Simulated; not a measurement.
# CaNi5: which magnetic order is lowest

Aim: find out whether CaNi5 carries moments, and which collinear order costs least.

Calculated with an electronic-structure code; PBE; plane-wave spin-polarised DFT, collinear, default PAW files, self-consistent single point.

### 1. Starting point

The structure is hexagonal, space group P6/mmm (No. 191). The conventional cell has a = 4.875 Å, b = 4.875 Å, c = 3.895 Å, α = 90.00°, β = 90.00°, γ = 120.00°. Nearest to Ca lie 18 Ni at 2.81 to 3.12 Å. Ni has 8 Ni at 2.40 to 2.44 Å and 4 Ca at 3.12 Å nearest. Nearest to Ni lie 9 Ni at 2.40 to 2.81 Å and 3 Ca at 2.81 Å. Farther neighbours are not listed.

### 2. Order 1, typed as ferro +++++

The first start has every moment pointing the same way.

input.yaml reads:

```yaml
crystal:
  lattice:
    - [4.8749353285, 0.0, 0.0]
    - [-2.4374676643, 4.2218178363, 0.0]
    - [0.0, 0.0, 3.89506798]
  atoms:
    - { symbol: Ca, position: [0.0, 0.0, 0.0] }
    - { symbol: Ni, position: [0.5, 0.0, 0.5], spin: 1.0 }
    - { symbol: Ni, position: [0.5, 0.5, 0.5], spin: 1.0 }
    - { symbol: Ni, position: [0.0, 0.5, 0.5], spin: 1.0 }
    - { symbol: Ni, position: [0.33333333, 0.66666667, 0.0], spin: 1.0 }
    - { symbol: Ni, position: [0.66666667, 0.33333333, 0.0], spin: 1.0 }
magnetization:
  spin_polarized: true
kpoints:
  mp_grid: { grid: [8, 8, 10] }
hamiltonian:
  xc: pbe
scf:
  occupations: { method: fermi_dirac, width: 0.1 }
  lower_state_search: "off"
checkpoint:
  write: ground.run
  compress: false
  write_wavefunctions: false
  write_every: 100000
output:
  write_density: true
  write_potential: true
  elf: true
  volumetric_format: npy
```

Command:

```sh
dft run input.yaml --threads 4 --pin off --max-ram 8192MiB --backend cpu --events-out ev --progress --plain --runs-dir out
```

Numbers of over 12 decimals in the logs are rounded to 6 here.

Output:

```text
Engine: dft, x86_64-unknown-linux-gnu
Pseudopotentials: kind: paw
Pseudopotential: Ca, paw, valence charge 10, recommended cutoff 420 eV (normal), Ca.paw
Pseudopotential: Ni, paw, valence charge 18, recommended cutoff 420 eV (normal), Ni.paw
Functional definition: PBE
  parameter kappa = 0.804
  parameter beta = 0.066725
  exchange = pbe_x(kappa = kappa, mu = beta*pi^2/3)
  correlation = pbe_c(beta = beta)
Crystal: 6 atoms, lattice volume = 80.165 Å³
Basis set: ecut = 420 eV, 1579 PW (Γ)
Bands: 63, of which v1, the nominal top of the filled ones, is band 50 counted from 1 (49 counted from 0)
Symmetry: 24 space group operations
Space group: P6/mmm (ITA 191), of the structure as read, at distance tolerance 4.3e-5 Å
Magnetic group: BNS 191.233 (UNI 1463), of the structure as read, at distance tolerance 4.3e-5 Å
k-points: 60 of 640
Non-local potential: Ca, projectors of the file, l = 0: 3, l = 1: 2, l = 2: 2
Non-local potential: Ni, projectors of the file, l = 0: 3, l = 1: 2, l = 2: 3, l = 3: 1
PAW form: soft (Blöchl's): semilocal exchange-correlation on the pseudo side does not see the compensation charge
PAW one-centre angular grid: Ca, 110 points (default); XC on 64 Gauss nodes
PAW one-centre angular grid: Ni, 590 points (default); XC on 64 Gauss nodes
Initial density: superposition of atomic densities (chi_scale 0.1, normalization cell, long waves kept (reshape's long-wave potential 0.00 eV rms))
Starting moments: Σ|m| = 5 μB on 5 of 6 sites
Initial wavefunctions: pseudopotential atomic-orbital guess
Functional: x = pbe(κ = 0.804, μ = 0.219515), c = pbe(β = 0.066725)
SCF iter   1: F=—  HF=-31016.359279 eV  |F-HF|=—  |Δ(HF+E_count)|=         —  Δρ=5.33e-2 (↑5.33e-2 ↓4.99e-2)  dr2=3.64e0  dr2_m=8.06e-1  M=2.978 μB ∫|m|=3.443 μB  β_m=0.30  ethr=3.10e-3  ⟨swp⟩=7.8  Hψ=32353  notcnv=0  defer=49
preconditioner: auto → Kerker (q_TF=auto, 2.831 Å⁻¹)  [metal: Δε(μ)=0.001 eV  Ē_g=8.614 eV  σ=0.100 eV  W_gap=0.00  n_scr=26 (ndim 8)  ℏωp=31.6 eV  f_vac=0.000  D(μ)=7.13/eV (n_scr^D=82)]
spin=Collinear: Kerker preconditioning applied to the charge; magnetization (m = ρ↑ − ρ↓) channel mixes plain (no charge-response kernel on spin).
SCF iter   2: F=—  HF=-31016.267619 eV  |F-HF|=—  |Δ(HF+E_count)|=   9.17e-2  Δρ=6.87e-2 (↑3.16e-2 ↓6.87e-2)  dr2=4.24e0  dr2_m=7.55e-1  M=2.712 μB ∫|m|=3.167 μB  β_m=0.30  ethr=3.10e-3  ⟨swp⟩=2.0  Hψ=12164  notcnv=0  defer=343
SCF iter   3: F=—  HF=-31016.162039 eV  |F-HF|=—  |Δ(HF+E_count)|=   1.06e-1  Δρ=4.22e-2 (↑1.98e-2 ↓4.22e-2)  dr2=1.23e0  dr2_m=4.57e-1  M=2.535 μB ∫|m|=3.053 μB  β_m=0.30  ethr=3.10e-3  ⟨swp⟩=2.1  Hψ=9236  notcnv=0  defer=343
SCF iter   4: F=—  HF=-31016.160548 eV  |F-HF|=—  |Δ(HF+E_count)|=   1.49e-3  Δρ=2.32e-2 (↑1.58e-2 ↓2.32e-2)  dr2=2.23e-1  dr2_m=2.28e-1  M=2.464 μB ∫|m|=2.983 μB  β_m=0.30  ethr=1.23e-3  ⟨swp⟩=2.0  Hψ=9680  notcnv=0  defer=386
SCF iter   5: F=—  HF=-31016.186687 eV  |F-HF|=—  |Δ(HF+E_count)|=   2.61e-2  Δρ=1.77e-2 (↑1.38e-2 ↓1.77e-2)  dr2=1.19e-1  dr2_m=1.52e-1  M=2.397 μB ∫|m|=2.906 μB  β_m=0.30  ethr=2.23e-4  ⟨swp⟩=2.3  Hψ=12067  notcnv=0  defer=386
SCF iter   6: F=—  HF=-31016.181976 eV  |F-HF|=—  |Δ(HF+E_count)|=   4.71e-3  Δρ=1.50e-2 (↑1.14e-2 ↓1.50e-2)  dr2=8.45e-2  dr2_m=1.09e-1  M=2.316 μB ∫|m|=2.837 μB  β_m=0.30  ethr=1.19e-4  ⟨swp⟩=2.0  Hψ=10855  notcnv=0  defer=386
SCF iter   7: F=—  HF=-31016.182633 eV  |F-HF|=—  |Δ(HF+E_count)|=   6.57e-4  Δρ=1.24e-2 (↑1.24e-2 ↓7.06e-3)  dr2=1.82e-2  dr2_m=6.63e-2  M=2.277 μB ∫|m|=2.798 μB  β_m=0.30  ethr=8.45e-5  ⟨swp⟩=1.7  Hψ=8224  notcnv=0  defer=382
SCF iter   8: F=—  HF=-31016.192256 eV  |F-HF|=—  |Δ(HF+E_count)|=   9.62e-3  Δρ=8.58e-3 (↑8.58e-3 ↓7.18e-3)  dr2=5.90e-3  dr2_m=4.45e-2  M=2.237 μB ∫|m|=2.755 μB  β_m=0.30  ethr=1.82e-5  ⟨swp⟩=2.2  Hψ=10886  notcnv=0  defer=378
SCF iter   9: F=—  HF=-31016.194245 eV  |F-HF|=—  |Δ(HF+E_count)|=   1.99e-3  Δρ=6.68e-3 (↑6.60e-3 ↓6.68e-3)  dr2=1.45e-3  dr2_m=3.20e-2  M=2.198 μB ∫|m|=2.711 μB  β_m=0.30  ethr=5.90e-6  ⟨swp⟩=1.0  Hψ=7201  notcnv=0  defer=378
Mixer restart at iter 9: flushing history
spin-set hold released at iteration 9 (site moments contracting): the magnetisation degrees of freedom join the quasi-Newton model from the next iteration; the mixer history was flushed
[...]
SCF iter  12: F=—  HF=-31016.199344 eV  |F-HF|=—  |Δ(HF+E_count)|=   1.42e-2  Δρ=4.66e-3 (↑4.44e-3 ↓4.66e-3)  dr2=3.46e-4  dr2_m=1.51e-2  M=2.113 μB ∫|m|=2.607 μB  β_m=0.31  ethr=1.27e-6  ⟨swp⟩=2.6  Hψ=14923  notcnv=0  defer=378
SCF iter  13: F=—  HF=-31016.203404 eV  |F-HF|=—  |Δ(HF+E_count)|=   4.06e-3  Δρ=1.72e-3 (↑1.58e-3 ↓1.72e-3)  dr2=5.41e-5  dr2_m=2.00e-3  M=1.953 μB ∫|m|=2.401 μB  β_m=0.46  ethr=3.46e-7  ⟨swp⟩=2.0  Hψ=13744  notcnv=0  defer=377
SCF iter  14: F=—  HF=-31016.204161 eV  |F-HF|=—  |Δ(HF+E_count)|=   7.57e-4  Δρ=9.06e-4 (↑9.06e-4 ↓3.92e-4)  dr2=4.56e-4  dr2_m=1.58e-4  M=1.851 μB ∫|m|=2.264 μB  β_m=0.73  ethr=5.41e-8  ⟨swp⟩=2.5  Hψ=14535  notcnv=0  defer=377
SCF iter  15: F=—  HF=-31016.204313 eV  |F-HF|=—  |Δ(HF+E_count)|=   1.52e-4  Δρ=4.47e-4 (↑4.00e-4 ↓4.47e-4)  dr2=5.29e-5  dr2_m=1.16e-4  M=1.839 μB ∫|m|=2.246 μB  β_m=0.87  ethr=5.41e-8  ⟨swp⟩=2.2  Hψ=13233  notcnv=0  defer=377
SCF iter  16: F=—  HF=-31016.204450 eV  |F-HF|=—  |Δ(HF+E_count)|=   1.37e-4  Δρ=2.04e-4 (↑2.04e-4 ↓1.26e-4)  dr2=5.65e-5  dr2_m=3.33e-6  M=1.792 μB ∫|m|=2.179 μB  β_m=0.80  ethr=5.29e-8  ⟨swp⟩=2.1  Hψ=12161  notcnv=0  defer=377
SCF iter  17: F=—  HF=-31016.204447 eV  |F-HF|=—  |Δ(HF+E_count)|=   3.19e-6  Δρ=1.42e-4 (↑5.18e-5 ↓1.42e-4)  dr2=1.67e-5  dr2_m=2.17e-6  M=1.788 μB ∫|m|=2.174 μB  β_m=0.90  ethr=5.29e-8  ⟨swp⟩=2.0  Hψ=10175  notcnv=0  defer=377
SCF iter  18: F=—  HF=-31016.204448 eV  |F-HF|=—  |Δ(HF+E_count)|=   1.63e-6  Δρ=1.83e-5 (↑1.63e-5 ↓1.83e-5)  dr2=7.60e-7  dr2_m=1.26e-7  M=1.779 μB ∫|m|=2.162 μB  β_m=0.95  ethr=1.67e-8  ⟨swp⟩=1.8  Hψ=8873  notcnv=0  defer=377
SCF iter  19: F=—  HF=-31016.204448 eV  |F-HF|=—  |Δ(HF+E_count)|=   1.64e-8  Δρ=1.26e-5 (↑6.10e-6 ↓1.26e-5)  dr2=3.00e-7  dr2_m=1.17e-8  M=1.779 μB ∫|m|=2.162 μB  β_m=0.96  ethr=7.60e-10  ⟨swp⟩=2.3  Hψ=13004  notcnv=0  defer=377
SCF iter  20: F=—  HF=-31016.204448 eV  |F-HF|=—  |Δ(HF+E_count)|=   7.77e-9  Δρ=1.76e-5 (↑8.26e-6 ↓1.76e-5)  dr2=4.46e-7  dr2_m=1.85e-8  M=1.779 μB ∫|m|=2.163 μB  β_m=0.86  ethr=3.00e-10  ⟨swp⟩=2.1  Hψ=9507  notcnv=0  defer=377
SCF iter  21: F=-31016.204448 eV  HF=-31016.204448 eV  |F-HF|=1.78e-9  |Δ(HF+E_count)|=   2.98e-8  Δρ=3.25e-6 (↑1.17e-6 ↓3.25e-6)  dr2=5.96e-9  dr2_m=1.71e-9  M=1.780 μB ∫|m|=2.163 μB  ethr=1.00e-10  ⟨swp⟩=7.6  Hψ=28117  notcnv=0
SCF 1 converged in 21 iterations: F = -31016.204448 eV  dr2 = 5.96e-9
  greatest PAW one-centre occupation: 1.001 electrons in one spin orbital (limit 2), on the Ni atom at site 5 (counted from 0), in its partial waves of l = 1
SCF converged after 21 iterations
Magnetization: 1.7799 μB (50.8900 up, 49.1100 down)
Absolute magnetization: 2.1652 μB (∫|ρ↑−ρ↓|, with the PAW one-centre terms)
Spin contamination: 0.0313 ħ² per cell (⟨S²⟩ above its minimum at these occupations)
Per-site moments (μB) at R_I (Å): [(-0.025145, 1.161000), (0.408558, 0.991143), (0.408558, 0.991143), (0.408558, 0.991143), (0.368552, 0.991143), (0.368552, 0.991143)]
Free energy (F): -31016.204448 eV
Harris-Foulkes:  -31016.204448 eV  (|F-HF|=1.78e-9)
Internal energy: -31015.946473 eV  (E = F + TS)
E sigma→0 (E₀):  -31016.075461 eV
Entropy (-TS):   -0.257975 eV (-42.996 meV/atom)
Fermi energy:    14.732600 eV
--- Per-component energies (eV) ---
  E_band       = -1763.329949
  E_kinetic    = 1697.763688
  E_local      = -21391.407354  (includes V_loc(G=0)·N_el)
  E_nonlocal   = 3244.407338
  E_hartree    = 9051.855362
  E_xc         = -562.581346
  E_vxc        = -719.650678  (∫ρ·V_xc dr)
  E_paw        = -9010.770505  (= ΣΔE_a)
  E_vpaw       = -2698.149151  (= ΣTr[D̂ρ^β])
  E_aug_tail   = 0.002985  (compensation charges beyond the density's cutoff)
  E_ewald      = -14045.216642
  E_smearing   = -0.257975  (= −TS)
  E_closure    = -0.000000  (closes the sum)
  Σ components = -31016.204448   (vs F -31016.204448, Δ=0.00e0)
--- Band table (eV; the first three rows and the last of 120) ---
  k-point 0 ↑: bands = [... 46 lower, 14.0723, 14.6487, 14.6878, 14.6878, 16.0549, 16.4444, 16.7796, 16.7796, ... 9 higher]
  k-point 1 ↑: bands = [... 46 lower, 14.0840, 14.5730, 14.5730, 14.6488, 15.7989, 16.0395, 16.7328, 16.7328, ... 9 higher]
  k-point 2 ↑: bands = [... 46 lower, 14.1423, 14.2723, 14.2723, 14.6488, 14.6574, 15.9877, 16.5909, 16.5909, ... 9 higher]
  k-point 59 ↓: bands = [... 46 lower, 14.3239, 14.3632, 14.4322, 14.7849, 14.9729, 15.3347, 15.5820, 16.3163, ... 9 higher]
```

Wall time 12 s (4 threads of Intel Xeon 6975P-C (Granite Rapids), shared host); peak memory 0.74 GiB.

The column dr2 measures how far the density is from self-consistency, as an energy; F and HF (Harris–Foulkes) agree once it is small.

Site moment by atom:

| atom | site moment (μB) |
| --- | --- |
| Ca1 | -0.025 |
| Ni2 | 0.409 |
| Ni3 | 0.409 |
| Ni4 | 0.409 |
| Ni5 | 0.369 |
| Ni6 | 0.369 |

The run ends ferromagnetic, with moments up to 0.409 μB.

Spin density in the ab plane at fractional z = 0.000, with atoms of Ca and Ni within 0.2 Å of it.

Values in e/Å³, 14 rows by 14 columns, each cell a mean:
```
0.0 0.0 0.0 0.0 0.0 0.0 0.0 0.0 0.0 0.0 0.0 0.0 0.0 0.0
0.0 0.0 0.0 0.0 0.0 0.0 0.0 0.0 0.0 0.0 0.0 0.0 0.0 0.0
0.0 0.0 0.0 0.0 0.0 0.1 0.1 0.0 0.0 0.0 0.0 0.0 0.0 0.0
0.0 0.0 0.0 0.0 0.3 0.6 0.2 0.0 0.0 0.0 0.0 0.0 0.0 0.0
0.0 0.0 0.0 0.2 1.0 0.8 0.1 0.0 0.0 0.0 0.0 0.0 0.0 0.0
0.0 0.0 0.0 0.2 0.4 0.1 0.0 0.0 0.0 0.0 0.0 0.0 0.0 0.0
0.0 0.0 0.0 0.0 0.0 0.0 0.0 0.0 0.0 0.0 0.0 0.0 0.0 0.0
0.0 0.0 0.0 0.0 0.0 0.0 0.0 0.0 0.0 0.1 0.2 0.1 0.0 0.0
0.0 0.0 0.0 0.0 0.0 0.0 0.0 0.0 0.1 0.8 0.6 0.1 0.0 0.0
0.0 0.0 0.0 0.0 0.0 0.0 0.0 0.0 0.4 1.0 0.3 0.0 0.0 0.0
0.0 0.0 0.0 0.0 0.0 0.0 0.0 0.0 0.2 0.2 0.0 0.0 0.0 0.0
0.0 0.0 0.0 0.0 0.0 0.0 0.0 0.0 0.0 0.0 0.0 0.0 0.0 0.0
0.0 0.0 0.0 0.0 0.0 0.0 0.0 0.0 0.0 0.0 0.0 0.0 0.0 0.0
0.0 0.0 0.0 0.0 0.0 0.0 0.0 0.0 0.0 0.0 0.0 0.0 0.0 0.0
```
Columns run along a (4.9 Å), rows up along b (4.9 Å). Atoms in or near the plane, at fractional coordinates: Ca at (0.00, 0.00), Ni at (0.33, 0.67), Ni at (0.67, 0.33).

Valence density in the ab plane at fractional z = 0.000, with atoms of Ca and Ni within 0.2 Å of it. It is the smooth field of the valence electrons, not physical close to the nuclei.

Values in e/Å³, 14 rows by 14 columns, each cell a mean:
```
 5  3  1  0  0  0  0  0  0  0  0  1  3  6
 2  1  0  0  0  1  1  1  0  0  0  1  2  3
 0  0  0  1  2  6  4  1  0  0  0  0  1  1
 0  0  0  3 16 27 10  2  0  0  0  0  0  0
 0  0  1 10 44 36  7  1  0  0  0  0  0  0
 0  0  2 10 21  9  1  0  0  0  0  0  0  0
 0  0  1  3  3  1  0  0  0  1  2  1  1  0
 0  0  0  1  0  0  0  0  1  7 10  4  1  0
 0  0  0  0  0  0  0  1  9 36 27  6  1  0
 0  0  0  0  0  0  0  3 21 44 16  2  0  0
 0  0  0  0  0  0  1  3 10 10  3  1  0  0
 2  2  1  0  0  0  0  1  2  1  0  0  0  1
 5  4  2  0  0  0  0  0  0  0  0  0  1  3
 7  5  2  0  0  0  0  0  0  0  0  0  2  5
```
Columns run along a (4.9 Å), rows up along b (4.9 Å). Atoms in or near the plane, at fractional coordinates: Ca at (0.00, 0.00), Ni at (0.33, 0.67), Ni at (0.67, 0.33).

ELF in the ab plane at fractional z = 0.000, with atoms of Ca and Ni within 0.2 Å of it. It is the smooth field of the valence electrons, not physical close to the nuclei.

Ten even steps from '0' (0.08) to '9' (0.85), each cell a mean:
```
99401211210699
94001111100699
30012321100366
01124532110000
21137631111001
21245311211112
21122112112111
21111121133211
21111211365312
00000112574211
13300112432100
89830111211004
99930111111049
89810222220399
```
Columns run along a (4.9 Å), rows up along b (4.9 Å). Atoms in or near the plane, at fractional coordinates: Ca at (0.00, 0.00), Ni at (0.33, 0.67), Ni at (0.67, 0.33).

### 3. Order 2, typed as ferri +++−−

Now an order with opposed moments, at the same cutoff and smearing.

input.yaml, the sections that differ from step 2:

```yaml
crystal:
  lattice:
    - [4.8749353285, 0.0, 0.0]
    - [-2.4374676643, 4.2218178363, 0.0]
    - [0.0, 0.0, 3.89506798]
  atoms:
    - { symbol: Ca, position: [0.0, 0.0, 0.0] }
    - { symbol: Ni, position: [0.5, 0.0, 0.5], spin: 1.0 }
    - { symbol: Ni, position: [0.5, 0.5, 0.5], spin: 1.0 }
    - { symbol: Ni, position: [0.0, 0.5, 0.5], spin: 1.0 }
    - { symbol: Ni, position: [0.33333333, 0.66666667, 0.0], spin: -1.0 }
    - { symbol: Ni, position: [0.66666667, 0.33333333, 0.0], spin: -1.0 }
# magnetization, kpoints, hamiltonian, scf, checkpoint: as in step 2
# output: removed
```

Output:

```text
[...]
Crystal: 6 atoms, lattice volume = 80.165 Å³
Basis set: ecut = 420 eV, 1579 PW (Γ)
Bands: 63, of which v1, the nominal top of the filled ones, is band 50 counted from 1 (49 counted from 0)
Symmetry: 24 space group operations
[...]
k-points: 60 of 640
[...]
Starting moments: Σ|m| = 5 μB on 5 of 6 sites
[...]
SCF iter   1: F=—  HF=-31016.138547 eV  |F-HF|=—  |Δ(HF+E_count)|=         —  Δρ=8.43e-2 (↑8.43e-2 ↓5.18e-2)  dr2=4.32e0  dr2_m=2.23e0  M=1.316 μB ∫|m|=2.534 μB  β_m=0.30  ethr=3.10e-3  ⟨swp⟩=7.2  Hψ=31612  notcnv=0  defer=91
[...]
SCF iter  26: F=-31016.204448 eV  HF=-31016.204448 eV  |F-HF|=1.20e-10  |Δ(HF+E_count)|=   2.00e-9  Δρ=4.15e-7 (↑3.12e-7 ↓4.15e-7)  dr2=2.78e-10  dr2_m=5.04e-11  M=1.780 μB ∫|m|=2.163 μB  ethr=2.61e-11  ⟨swp⟩=1.4  Hψ=17582  notcnv=0
SCF 1 converged in 26 iterations: F = -31016.204448 eV  dr2 = 2.78e-10
[...]
SCF converged after 26 iterations
Magnetization: 1.7798 μB (50.8899 up, 49.1101 down)
Absolute magnetization: 2.1650 μB (∫|ρ↑−ρ↓|, with the PAW one-centre terms)
[...]
Per-site moments (μB) at R_I (Å): [(-0.025141, 1.161000), (0.408521, 0.991143), (0.408521, 0.991143), (0.408521, 0.991143), (0.368516, 0.991143), (0.368516, 0.991143)]
Free energy (F): -31016.204448 eV
[...]
Internal energy: -31015.946467 eV  (E = F + TS)
E sigma→0 (E₀):  -31016.075458 eV
Entropy (-TS):   -0.257981 eV (-42.997 meV/atom)
Fermi energy:    14.732592 eV
[...]
```

Run time: 12 s. Hardware: 4 threads; peak memory 0.73 GiB; 44 s of CPU time.

Site moment by atom:

```
atom  site moment (μB)
 Ca1            -0.025
 Ni2             0.409
 Ni3             0.409
 Ni4             0.409
 Ni5             0.369
 Ni6             0.369
```

The run ends ferromagnetic, with moments up to 0.409 μB; some typed moments turned over.

### 4. Run 3 (antiferro q=(0,1/2,0) +−+−−++−−+)

Wavevectors q are in fractions of the reciprocal vectors of the first cell as typed.

This order needs a doubled cell of 12 atoms.

input.yaml, the sections that differ from step 3:

```yaml
crystal:
  lattice:
    - [4.8749353285, 0.0, 0.0]
    - [-4.8749353286, 8.4436356726, 0.0]
    - [0.0, 0.0, 3.89506798]
  atoms:
    - { symbol: Ca, position: [0.0, 0.0, 0.0] }
    - { symbol: Ca, position: [0.0, 0.5, 0.0] }
    - { symbol: Ni, position: [0.5, 0.0, 0.5], spin: 1.0 }
    - { symbol: Ni, position: [0.5, 0.5, 0.5], spin: -1.0 }
    - { symbol: Ni, position: [0.5, 0.25, 0.5], spin: 1.0 }
    - { symbol: Ni, position: [0.5, 0.75, 0.5], spin: -1.0 }
    - { symbol: Ni, position: [0.0, 0.25, 0.5], spin: -1.0 }
    - { symbol: Ni, position: [0.0, 0.75, 0.5], spin: 1.0 }
    - { symbol: Ni, position: [0.33333333, 0.333333335, 0.0], spin: 1.0 }
    - { symbol: Ni, position: [0.33333333, 0.833333335, 0.0], spin: -1.0 }
    - { symbol: Ni, position: [0.66666667, 0.166666665, 0.0], spin: -1.0 }
    - { symbol: Ni, position: [0.66666667, 0.666666665, 0.0], spin: 1.0 }
kpoints:
  mp_grid: { grid: [8, 4, 10] }
# magnetization, hamiltonian, scf, checkpoint: as in step 3
```

Output:

```text
[...]
Crystal: 12 atoms, lattice volume = 160.329 Å³
Basis set: ecut = 420 eV, 3145 PW (Γ)
Bands: 126, of which v1, the nominal top of the filled ones, is band 100 counted from 1 (99 counted from 0)
Symmetry: 4 space group operations
[...]
k-points: 78 of 320 (time reversal used)
[...]
Starting moments: Σ|m| = 10 μB on 10 of 12 sites
[...]
Free energy (F): -62032.386889 eV
[...]
Internal energy: -62031.811015 eV  (E = F + TS)
E sigma→0 (E₀):  -62032.098952 eV
Entropy (-TS):   -0.575874 eV (-47.989 meV/atom)
Fermi energy:    14.706288 eV
[...]
[key lines of the parts left out:]
SCF converged after 28 iterations
Magnetization: 0.0000 μB (100.0000 up, 100.0000 down)
```

The job ended after 49 s (4 threads; peak memory 1.9 GiB).

The site moment vanishes on all atoms.

The run ends non-magnetic by the rule used here (no moment over 0.15 μB; the largest is 0.000), 1.83 meV an atom above the first run in free energy.

### 5. Start 4: antiferro q=(0,1/2,0) +−+−+−−+−+

The density is converged from the given moments; the state reached depends on that start.

This order needs a doubled cell of 12 atoms.

input.yaml, the sections that differ from step 4:

```yaml
crystal:
  lattice:
    - [4.8749353285, 0.0, 0.0]
    - [-4.8749353286, 8.4436356726, 0.0]
    - [0.0, 0.0, 3.89506798]
  atoms:
    - { symbol: Ca, position: [0.0, 0.0, 0.0] }
    - { symbol: Ca, position: [0.0, 0.5, 0.0] }
    - { symbol: Ni, position: [0.5, 0.0, 0.5], spin: 1.0 }
    - { symbol: Ni, position: [0.5, 0.5, 0.5], spin: -1.0 }
    - { symbol: Ni, position: [0.5, 0.25, 0.5], spin: 1.0 }
    - { symbol: Ni, position: [0.5, 0.75, 0.5], spin: -1.0 }
    - { symbol: Ni, position: [0.0, 0.25, 0.5], spin: 1.0 }
    - { symbol: Ni, position: [0.0, 0.75, 0.5], spin: -1.0 }
    - { symbol: Ni, position: [0.33333333, 0.333333335, 0.0], spin: -1.0 }
    - { symbol: Ni, position: [0.33333333, 0.833333335, 0.0], spin: 1.0 }
    - { symbol: Ni, position: [0.66666667, 0.166666665, 0.0], spin: -1.0 }
    - { symbol: Ni, position: [0.66666667, 0.666666665, 0.0], spin: 1.0 }
# magnetization, kpoints, hamiltonian, scf, checkpoint: as in step 4
```

Output:

```text
[...]
Crystal: 12 atoms, lattice volume = 160.329 Å³
Basis set: ecut = 420 eV, 3145 PW (Γ)
Bands: 126, of which v1, the nominal top of the filled ones, is band 100 counted from 1 (99 counted from 0)
Symmetry: 4 space group operations
[...]
k-points: 78 of 320 (time reversal used)
[...]
Starting moments: Σ|m| = 10 μB on 10 of 12 sites
[...]
Free energy (F): -62032.386889 eV
[...]
Internal energy: -62031.811011 eV  (E = F + TS)
E sigma→0 (E₀):  -62032.098950 eV
Entropy (-TS):   -0.575878 eV (-47.990 meV/atom)
Fermi energy:    14.706294 eV
[...]
[key lines of the parts left out:]
SCF converged after 36 iterations
Magnetization: 0.0000 μB (100.0000 up, 100.0000 down)
```

The job ended after 62 s (4 threads; peak memory 1.9 GiB; 4 min of CPU time).

The run ends non-magnetic by the rule used here (no moment over 0.15 μB; the largest is 0.000), 1.83 meV an atom above the first run in free energy.

(Continued in part 2 of 2.)

[Logs and program files are shortened in this print: banners, set-up blocks, solver, clock and traceback lines can be left out without a mark of their own.]

[Logs are printed without paths, hosts, clocks, repeated set-up lines and the standing remarks that a program may print on its own settings, such as how far it seeks lower states.]

[Hosts, paths, dates, database ids (printed as entryN), source tags and the programs' standing remarks are cut or masked in the printed files.]

[Where a cell is said to come from a database of computed structures, the database is the Materials Project.]
